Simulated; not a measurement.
**V_H (−1) in a 96-atom cell of MgH2 (Pbcn)**

Aim: the structure, spin and electronic states of V_H in MgH2 (Pbcn) with charge −1. The model is a cell of 96 host atoms with 1 H taken out.

Calculated with an electronic-structure code; plane-wave PAW DFT, r2SCAN; relaxation and single points of a defect supercell at fixed charge in a uniform background.

## 1. The starting structure

The cell holds 95 atoms: 32 Mg and 63 H. Its edges and angles: a = 8.956 Å, b = 10.803 Å, c = 9.804 Å, α = 90.0°, β = 90.0°, γ = 90.0°. It derives from MgH2 (space group Pbcn). Nearest the centre at fractional (0.636, 0.445, 0.540): Mg62 at 1.91 Å, Mg49 at 1.94 Å, Mg86 at 1.99 Å, H80 at 2.49 Å, H65 at 2.63 Å, H93 at 2.71 Å, H69 at 2.71 Å, H83 at 2.72 Å. The cell carries charge −1.

The host's dielectric constants go in as inputs: (4.21, 4.31, 4.31) for the electrons alone, (11.71, 11.32, 11.39) with the ions, computed on the host (DFPT, PBEsol).

The cell's shortest repeat is 9.0 Å.

## 2. Relaxing the atoms, r2SCAN

Each atom starts 0.03 Å or so off its site in a random direction. Forces are taken at the zone centre alone. The cell holds 1 electron more than the neutral one, with a uniform background that keeps it neutral on the whole.

qm1.relax/input.yaml reads:

```yaml
crystal:
  lattice:
    - [4.47819636, 0.0, 0.0]
    - [0.0, 5.4013991, 0.0]
    - [0.0, 0.0, 4.90197395]
  atoms:
    - { symbol: Mg, position: [0.5, 0.83404754, 0.75] }
    - { symbol: Mg, position: [0.0, 0.66595246, 0.25] }
    - { symbol: Mg, position: [0.5, 0.16595246, 0.25] }
    - { symbol: Mg, position: [0.0, 0.33404754, 0.75] }
    - { symbol: H, position: [0.72799435, 0.89007645, 0.41977798] }
    - { symbol: H, position: [0.22799435, 0.60992355, 0.58022202] }
    - { symbol: H, position: [0.77200565, 0.60992355, 0.91977798] }
    - { symbol: H, position: [0.27200565, 0.89007645, 0.08022202] }
    - { symbol: H, position: [0.72799435, 0.10992355, 0.91977798] }
    - { symbol: H, position: [0.22799435, 0.39007645, 0.08022202] }
    - { symbol: H, position: [0.77200565, 0.39007645, 0.41977798] }
    - { symbol: H, position: [0.27200565, 0.10992355, 0.58022202] }
  supercell: [2, 2, 2]
  defects: [{ vacancy: 67 }]
total_charge: -1
basis:
  ecutwfc: 500
  xc_grid: 2
hamiltonian:
  xc: r2scan
kpoints:
  mp_grid: { grid: [1, 1, 1] }
scf:
  occupations: { method: fixed }
  max_iter: 100
output:
  forces: true
  charged_corrections:
    epsilon: [4.21, 4.31, 4.31]
    static_epsilon: [11.71, 11.32, 11.39]
relax:
  f_tol: 0.02
  max_steps: 80
  random_displacement: { amplitude: 0.03, seed: 8775 }
checkpoint:
  write: "../qm1.relax.run"
  compress: false
  write_wavefunctions: true
  write_every: 100000
```

The run is started by

```console
dft run input.yaml --threads 4 --pin off --max-ram 6594MiB --backend cpu --events-out ev --progress --plain --runs-dir out
```

Numbers of over 12 decimals in the logs are rounded to 6 here.

Log:

```text
[... repeated set-up lines and file paths are left out, and long positions are rounded to six places ...]
Engine: dft, aarch64-unknown-linux-gnu
Pseudopotentials: kind: paw
Pseudopotential: Mg, paw, valence charge 10, recommended cutoff 500 eV (meta_gga), Mg.paw
Pseudopotential: H, paw, valence charge 1, recommended cutoff 500 eV (meta_gga), H.paw
Functional definition: r2SCAN
  parameter k0 = 0.174
  parameter k1 = 0.065
  parameter a1 = 4.9479
  exchange = r2scan_x(k0 = k0, k1 = k1, a1 = a1)
  correlation = r2scan_c
Crystal: 95 atoms, lattice volume = 948.572 Å³
Basis set: ecut = 500 eV, 24133 PW (Γ), exchange–correlation on 144×160×144 points (8 copies of the dense FFT grid, shifted against one another)
Bands: 287, of which v1, the nominal top of the filled ones, is band 192 counted from 1 (191 counted from 0)
Symmetry: 1 space group operations
k-points: 1
Non-local potential: Mg, projectors of the file, l = 0: 3, l = 1: 2, l = 2: 1
Non-local potential: H, projectors of the file, l = 0: 2, l = 1: 1
PAW form: soft (Blöchl's): semilocal exchange-correlation on the pseudo side does not see the compensation charge
PAW frozen core: Mg, regenerated for the run's functional (the file was generated under x = pbe(κ = 0.804, μ = 0.219515), c = pbe(β = 0.066725))
PAW one-centre angular grid: Mg, 302 points (default); XC on 224 Gauss nodes
PAW one-centre angular grid: H, 302 points (default); XC on 160 Gauss nodes
Initial density: superposition of atomic densities (neutral atoms scaled as one to the charged cell's electrons: chi_scale 0, normalization atom), corrected by the library's trained network
Initial wavefunctions: pseudopotential atomic-orbital guess
Functional: x = r2scan, c = r2scan; τ floored in thin density (d = 2e-4 eV/Å³)
SCF iter   1: F=—  HF=-62666.155229 eV  |F-HF|=—  |Δ(HF+E_count)|=         —  Δρ=8.54e-3  dr2=3.08e0  dr2_τ=1.57e-1  ethr=1.77e-3  ⟨swp⟩=4.0  Hψ=805  notcnv=0  defer=87
preconditioner: auto → Resta (q_TF=auto, 2.347 Å⁻¹)  ε∞=2.3  [insulator: Δε(μ)=1.678 eV  Ē_g=11.769 eV  n_scr=208 (ndim 8)  ℏωp=13.6 eV  f_vac=0.000  ε∞_Penn≈2.3]
SCF iter   2: F=—  HF=-62666.289801 eV  |F-HF|=—  |Δ(HF+E_count)|=   1.35e-1  Δρ=5.51e-3  dr2=6.98e-1  dr2_τ=2.21e-3  ethr=8.02e-4  ⟨swp⟩=2.0  Hψ=347  notcnv=0  defer=89
SCF iter   3: F=—  HF=-62666.178926 eV  |F-HF|=—  |Δ(HF+E_count)|=   1.11e-1  Δρ=1.14e-3  dr2=2.30e-2  dr2_τ=3.14e-4  ethr=1.82e-4  ⟨swp⟩=3.0  Hψ=372  notcnv=0  defer=93
SCF iter   4: F=—  HF=-62666.181491 eV  |F-HF|=—  |Δ(HF+E_count)|=   2.57e-3  Δρ=3.85e-4  dr2=4.24e-3  dr2_τ=2.24e-5  ethr=5.99e-6  ⟨swp⟩=3.0  Hψ=261  notcnv=0  defer=93
SCF iter   5: F=—  HF=-62666.181335 eV  |F-HF|=—  |Δ(HF+E_count)|=   1.56e-4  Δρ=9.15e-5  dr2=9.25e-5  dr2_τ=1.20e-6  ethr=1.10e-6  ⟨swp⟩=2.0  Hψ=354  notcnv=0  defer=93
SCF iter   6: F=—  HF=-62666.181416 eV  |F-HF|=—  |Δ(HF+E_count)|=   8.11e-5  Δρ=2.50e-5  dr2=1.08e-5  dr2_τ=5.85e-8  ethr=2.60e-9  ⟨swp⟩=7.0  Hψ=741  notcnv=0
SCF iter   7: F=-62666.181422 eV  HF=-62666.181422 eV  |F-HF|=1.27e-8  |Δ(HF+E_count)|=   6.11e-6  Δρ=4.25e-6  dr2=3.87e-7  dr2_τ=2.58e-9  ethr=2.60e-9  ⟨swp⟩=5.0  Hψ=682  notcnv=0
SCF 1 converged in 7 iterations: F = -62666.181422 eV  dr2 = 3.87e-7
  greatest PAW one-centre occupation: 1.000 electrons in one spin orbital (limit 2), on the Mg atom at site 12 (counted from 0), in its partial waves of l = 0
relax step   1: F+E_penalty+E_count = -62666.18142217 eV  Δ(F+E_penalty+E_count) = +0.000e0 eV  max|allowed force component| = 9.609e-1 eV/Å  Δτ_max = 0.0000 Å  (7 SCF iters, dr2 threshold 1.00e-5 eV, accepted)
[... the SCF cycles and remarks between the steps are left out from here to the last step ...]
relax step   2: F+E_penalty+E_count = -62666.86866244 eV  Δ(F+E_penalty+E_count) = -6.872e-1 eV  max|allowed force component| = 2.511e-1 eV/Å  Δτ_max = 0.1947 Å  (5 SCF iters, dr2 threshold 5.77e-5 eV, accepted)
relax step   3: F+E_penalty+E_count = -62666.95224336 eV  Δ(F+E_penalty+E_count) = -8.358e-2 eV  max|allowed force component| = 8.107e-2 eV/Å  Δτ_max = 0.1203 Å  (5 SCF iters, dr2 threshold 3.94e-6 eV, accepted)
relax step   4: F+E_penalty+E_count = -62666.95744158 eV  Δ(F+E_penalty+E_count) = -5.198e-3 eV  max|allowed force component| = 3.643e-2 eV/Å  Δτ_max = 0.0250 Å  (5 SCF iters, dr2 threshold 4.49e-7 eV, accepted)
SCF iter   1: F=—  HF=-62666.956997 eV  |F-HF|=—  |Δ(HF+E_count)|=         —  Δρ=5.86e-4  dr2=3.84e-3  dr2_τ=1.82e-3  ethr=7.18e-6  ⟨swp⟩=5.0  Hψ=548  notcnv=0  defer=92
SCF iter   2: F=—  HF=-62666.958879 eV  |F-HF|=—  |Δ(HF+E_count)|=   1.88e-3  Δρ=3.08e-4  dr2=8.73e-4  dr2_τ=8.63e-6  ethr=1.00e-6  ⟨swp⟩=2.0  Hψ=467  notcnv=0  defer=93
SCF iter   3: F=—  HF=-62666.958776 eV  |F-HF|=—  |Δ(HF+E_count)|=   1.03e-4  Δρ=3.67e-5  dr2=1.44e-5  dr2_τ=2.82e-7  ethr=2.27e-7  ⟨swp⟩=2.0  Hψ=260  notcnv=0  defer=89
SCF iter   4: F=—  HF=-62666.959127 eV  |F-HF|=—  |Δ(HF+E_count)|=   3.51e-4  Δρ=7.79e-6  dr2=7.40e-7  dr2_τ=2.19e-8  ethr=3.75e-9  ⟨swp⟩=2.0  Hψ=362  notcnv=0  defer=87
SCF iter   5: F=-62666.959127 eV  HF=-62666.959127 eV  |F-HF|=3.48e-8  |Δ(HF+E_count)|=   2.11e-7  Δρ=2.11e-6  dr2=2.99e-8  dr2_τ=8.27e-10  ethr=2.60e-11  ⟨swp⟩=4.0  Hψ=730  notcnv=0
SCF 5 converged in 5 iterations: F = -62666.959127 eV  dr2 = 2.99e-8
relax step   5: F+E_penalty+E_count = -62666.95912711 eV  Δ(F+E_penalty+E_count) = -1.686e-3 eV  max|allowed force component| = 1.685e-2 eV/Å  Δτ_max = 0.0172 Å  (5 SCF iters, accepted)
NSCF: frozen V_eff on 1 k-points
the band table was solved once a step of the walk had ended and its energy, with any forces and stress, was formed, with the checks that follow a solve (1313 applications of the Hamiltonian). They found nothing against the state; [...]
iter 1 solved again at ethr=7.80e-12 eV; its pass at ethr=3.10e-3 eV (dr2=2.99e-8 eV) is discarded
SCF iter   1: F=—  HF=-62666.959127 eV  |F-HF|=—  |Δ(HF+E_count)|=         —  Δρ=2.11e-6  dr2=2.99e-8  dr2_τ=8.27e-10  ethr=7.80e-12  ⟨swp⟩=1.0  Hψ=800  notcnv=0
SCF iter   2: F=-62666.959127 eV  HF=-62666.959127 eV  |F-HF|=1.48e-8  |Δ(HF+E_count)|=   2.41e-8  Δρ=1.27e-6  dr2=1.24e-8  dr2_τ=2.76e-10  ethr=7.79e-12  ⟨swp⟩=3.0  Hψ=484  notcnv=0
SCF 6 converged in 2 iterations: F = -62666.959127 eV  dr2 = 1.24e-8
NSCF: frozen V_eff on 1 k-points
the band table was solved once a step of the walk had ended and its energy, with any forces and stress, was formed, with the checks that follow a solve (855 applications of the Hamiltonian). They found nothing against the state; [...]
SCF converged after 2 iterations
Free energy (F): -62666.959127 eV
Harris-Foulkes:  -62666.959127 eV  (|F-HF|=1.48e-8)
Internal energy: -62666.959127 eV  (E = F + TS)
E sigma→0 (E₀):  -62666.959127 eV
Fermi energy:    4.645363 eV
--- Per-component energies (eV) ---
  E_band       = -12421.075329
  E_kinetic    = 3333.328526
  E_local      = -54733.127233  (includes V_loc(G=0)·N_el)
  E_nonlocal   = 3149.649506
  E_hartree    = 19619.078604
  E_xc         = -1476.733187
  E_vxc        = -2096.983751  (∫ρ·V_xc dr)
  E_paw        = -9511.730022  (= ΣΔE_a)
  E_vpaw       = -1425.753329  (= ΣTr[D̂ρ^β])
  E_aug_tail   = -0.029278  (compensation charges beyond the density's cutoff)
  E_vtau       = 113.682457  (kinetic-family band-sum trace: ∫τ·v_τ [+ j·A + Jᵃ·Aᵃ] dr)
  E_ewald      = -23046.557382
  E_core_change = -0.838661  (= ΣΔE_core)
  E_smearing   = -0.000000  (= −TS)
  E_closure    = 0.000000  (closes the sum)
  E_deformation_potential = -10.280187  (in the stress; not in F)
  Σ components = -62666.959127   (vs F -62666.959127, Δ=0.00e0)
--- Forces (eV/Å), atoms counted from 1 ---
  atom   1  Mg    -0.00557716    -0.00095123    -0.00526477
  atom   2  Mg     0.00362907    -0.00184847    -0.00064677
  [... 46 atoms left out ...]
  atom  49  Mg     0.00395882    -0.00375795    -0.01685442
  [... 5 atoms left out ...]
  atom  55  H     -0.00441293     0.00345471     0.00273824
  [... 6 atoms left out ...]
  atom  62  Mg    -0.00747960    -0.00608917     0.00657294
  [... 2 atoms left out ...]
  atom  65  H     -0.00063439    -0.00057011    -0.00815437
  [... 3 atoms left out ...]
  atom  69  H      0.00042147     0.00173248     0.00072285
  [... 10 atoms left out ...]
  atom  80  H     -0.00319606    -0.00396078     0.00538974
  [... 2 atoms left out ...]
  atom  83  H     -0.00396598    -0.00112896     0.00634928
  [... 2 atoms left out ...]
  atom  86  Mg     0.00607590     0.01052249     0.01174743
  [... 6 atoms left out ...]
  atom  93  H     -0.00091484    -0.00409591    -0.00242464
  [... 1 atom left out ...]
  atom  95  H      0.00085206    -0.00017940    -0.00421804
  max |Σ_I F_I| component: 5.47e-4 eV/Å
--- Charged-cell corrections in eV (Makov–Payne, q = -1.000 e, ε = [11.710, 11.320, 11.390]) ---
  F (periodic)     = -62666.959127  (uncorrected; the corrections below are reported, never added to it)
  E_corr1          = +0.179287  (monopole, q²α_M/2ε̄L, of the cell on which ε is isotropic)
  F Makov-Payne    = -62666.779840  (F + E_corr1; no measured alignment; for a localised charge, not one spread in a band: unchecked)
  no potential alignment in this run, which stands beside a crystal: run the host's input off dft write-host-input, and read the two finished runs by dft place-levels (neither reads a slab, a wire or a sheet, whose cell leaves a vacuum)
--- Band table (eV) ---
  k-point 0: bands = ["-74.5968", "-74.5877", "-74.5862", "-74.5819", [... 279 left out ...] "14.0486", "14.0757", "14.1528", "14.2030"]
--- Relaxed structure (5 steps of the walk, 5 accepted, 0 SCFs on fresh bases) ---
  F+E_penalty+E_count = -62666.95912711 eV   max|allowed force component| = 1.685e-2 eV/Å
  atoms:
    - { symbol: Mg, position: [0.249366, 0.416536, 0.375570] }
    - { symbol: Mg, position: [-0.002278, 0.333963, 0.126904] }
    [... 46 atoms left out ...]
    - { symbol: Mg, position: [0.739674, 0.417768, 0.387115] }
    [... 5 atoms left out ...]
    - { symbol: H, position: [0.890637, 0.303446, 0.455794] }
    [... 6 atoms left out ...]
    - { symbol: Mg, position: [0.519713, 0.351450, 0.615514] }
    [... 2 atoms left out ...]
    - { symbol: H, position: [0.874597, 0.449278, 0.722345] }
    [... 3 atoms left out ...]
    - { symbol: H, position: [0.613483, 0.192139, 0.539093] }
    [... 10 atoms left out ...]
    - { symbol: H, position: [0.864810, 0.559067, 0.456479] }
    [... 2 atoms left out ...]
    - { symbol: H, position: [0.636691, 0.557083, 0.289671] }
    [... 2 atoms left out ...]
    - { symbol: Mg, position: [0.742079, 0.573633, 0.621988] }
    [... 6 atoms left out ...]
    - { symbol: H, position: [0.615515, 0.700273, 0.541479] }
    [... 1 atom left out ...]
    - { symbol: H, position: [0.639417, 0.557854, 0.797297] }
```

It took 65 s on 4 threads of Arm Neoverse V1, shared host; peak memory 1.5 GiB; 4.2 min of CPU time.

The steps of the relaxation:

```tsv
step	energy less that of the first step (eV)	largest force component (eV/Å)
1	0.0000	0.9609
2	-0.6872	0.2511
3	-0.7708	0.0811
4	-0.7760	0.0364
5	-0.7777	0.0168
```

The atoms that moved most (Å, from the sites as typed, ahead of the random displacement, the mean shift of all atoms taken out):

```tsv
atom	dx	dy	dz	length
Mg62	0.177	0.198	-0.095	0.282
H65	0.096	0.044	0.121	0.160
Mg49	-0.092	0.006	0.117	0.149
Mg86	-0.070	-0.103	-0.031	0.128
H33	-0.099	0.054	-0.040	0.119
H95	0.031	0.030	0.069	0.081
Mg75	0.028	-0.049	0.049	0.075
Mg64	-0.009	0.044	-0.051	0.068
```

The largest force component ends at 0.0168 eV/Å, within the tolerance of 0.02 eV/Å. The energy fell by 0.78 eV, counted from the randomly displaced start.

Neighbours of the ideal centre at the end:

```tsv
atom	distance (Å)
Mg62	1.629
Mg49	1.789
Mg86	1.865
H80	2.528
H83	2.737
H69	2.739
H93	2.763
H65	2.786
H95	2.801
H7	2.834
```

(Part 1 of 3 ends here.)

[Logs are printed without paths, hosts, clocks, repeated set-up lines and the standing remarks that a program may print on its own settings, such as how far it seeks lower states.]

[Hosts, paths, dates, database ids (printed as entryN), source tags and the programs' standing remarks are cut or masked in the printed files.]

[A defect's name tells the site on which it was built; relaxed atoms can leave that site.]

[For some hosts the program warned that the k-mesh of the response run may be too coarse for force constants and the static dielectric constant; such warnings are not shown here.]
